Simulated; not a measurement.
# Elastic response of glassy CaAl2SiO6 (160 atoms): runs compared

Aim: relax glassy CaAl2SiO6 (160 atoms), then change its volume to read the bulk modulus from the stress.

Computed with an electronic-structure code: Kohn-Sham DFT, PBE, PAW (set soft_2), plane waves.

## 1. The cell as built

The cell holds 160 atoms: 32 Al, 16 Ca, 96 O and 16 Si. Its edges and angles: a = 12.599 Å, b = 12.599 Å, c = 12.599 Å, α = 90.0°, β = 90.0°, γ = 90.0°. 160 atoms (32 Al, 16 Ca, 96 O, 16 Si) placed at random at 2.9 g/cm³, melted at 4500 K for 20 ps at fixed volume with the Morse and Coulomb pair potential with partial charges (Pedone, Malavasi, Menziani, Cormack and Segre, J. Phys. Chem. B 110, 11780 (2006)). Quenched from 4500 K to 300 K at 20 K/ps and fixed volume, held 5 ps.

Limits known from the start: The quench rate of 20 K/ps far exceeds what a furnace or splat quench reaches, so expect more defects and frozen-in strain than in a real sample. The starting topology of bonds comes from the classical model, and needn't be the one that DFT or experiment would give. The Brillouin zone is sampled at Γ only.

## 2. The reference run

The reference is a single point at the end of the relaxation.

Every strained cell starts from the geometry of this run, and its atoms are relaxed with the cell held.

Its input, with most atom lines left out:

```yaml
crystal:
  lattice:
    - [12.93957, 0.08616, 0.18419]
    - [0.08616, 12.7006, -0.05412]
    - [0.18419, -0.05412, 12.25361]
  atoms:
    - { symbol: Al, position: [0.78657, 0.82695, 0.81138] }
    - { symbol: Al, position: [0.31921, 0.63729, 0.78316] }
    - { symbol: Al, position: [0.89644, 0.13306, 0.24139] }
    - { symbol: Al, position: [0.41796, 0.23951, 0.25158] }
    - { symbol: Al, position: [0.85437, 0.13518, 0.7589] }
    - { symbol: Al, position: [0.16249, 0.79489, 0.67829] }
    - { symbol: Al, position: [0.29034, 0.36974, 0.44613] }
    [... atom lines 8 to 160 left out ...]
kpoints:
  mp_grid: { grid: [1, 1, 1] }
hamiltonian:
  xc: pbe
scf:
  occupations: { method: gaussian, width: 0.025 }
output:
  forces: true
  stress: true
  populations: true
  dos:
    method: { smearing: { sigma: 0.1 } }
    de: 0.1
    projected: { site_lists: { Al: [Al], Ca: [Ca], O: [O], Si: [Si] } }
  eigenvalues: true
  write_density: true
  write_potential: true
  volumetric_format: npy
```

```
free energy per atom   : -694.6373 eV/atom
r.m.s. force component : 0.00964 eV/Å
pressure               : 0.01016 GPa
```

Filled and empty levels are parted by 3.48 eV (at Γ alone); a semilocal functional tends to put such gaps too low. In a disordered cell it changes from sample to sample, and tail or defect levels can set it.

## 3. The runs

Each row is one run, on 4 threads of Arm Neoverse V1, shared host. The free energy is the program's total, comparable only between runs with the same functional, potentials and atoms.

```csv
run,atoms,outcome,"ionic steps, all passes",free energy (eV),time,host memory (GiB)
Single point at the start,160,converged,-,-111127.628,37 s,3.2
Cell and atoms relaxed,160,converged,23,-111141.962,16 min,3.3
Single point at the relaxed geometry,160,converged,-,-111141.962,71 s,3.3
Volume -3 %,160,converged,9,-111141.449,7.1 min,3.2
Volume +3 %,160,converged,9,-111141.512,7.7 min,3.3
Volume -6 %,160,cut at the time limit,12,-111139.882,9.8 min,3.1
Volume +6 %,160,cut at the time limit,7,-111140.189,6.9 min,3.4
Volume -10 %,160,cut at the time limit,7,-111135.753,5.4 min,3.0
```

In some runs the program notes that the SCF threshold is loose for the stress.

## 4. Pressure against volume

Atoms are relaxed at each volume, in the scaled cell.

```csv
volume change (%),volume (Å³/atom),energy change (meV/atom),pressure (GPa),largest move on relaxing (Å),bonds,gap (eV)
-3,12.205,3.21,2.80,0.18,306,3.58
+0,12.583,0.00,0.01,-,302,3.48
+3,12.960,2.82,-2.41,0.16,299,3.38
```

## 5. Outcome

The bulk modulus, from the slope of pressure against ln V over the three points nearest the relaxed volume, is 86.8 GPa. The count of bonds runs from 299 to 306 over the series, so at some points contacts cross the cutoffs. The gap goes from 3.58 eV at the smallest volume to 3.38 eV at the largest, -3.3 eV per unit of ln V by a straight line, on the run's k-points.

Caveats: Strains are finite and relaxations stop at the force tolerance of the input, which can leave moduli too stiff; they are those of a static cell at zero temperature. Volumes are changed with the cell's shape held, so in an anisotropic solid the modulus lies over the one under free hydrostatic load. The program notes that the SCF threshold of the relaxations is loose for the stress.

The DFT runs together took 54 min of wall time.

[Logs are printed without paths, hosts, clocks, repeated set-up lines and the standing remarks that a program may print on its own settings, such as how far it seeks lower states.]

[Hosts, paths, dates, database ids (printed as entryN), source tags and the programs' standing remarks are cut or masked in the printed files.]
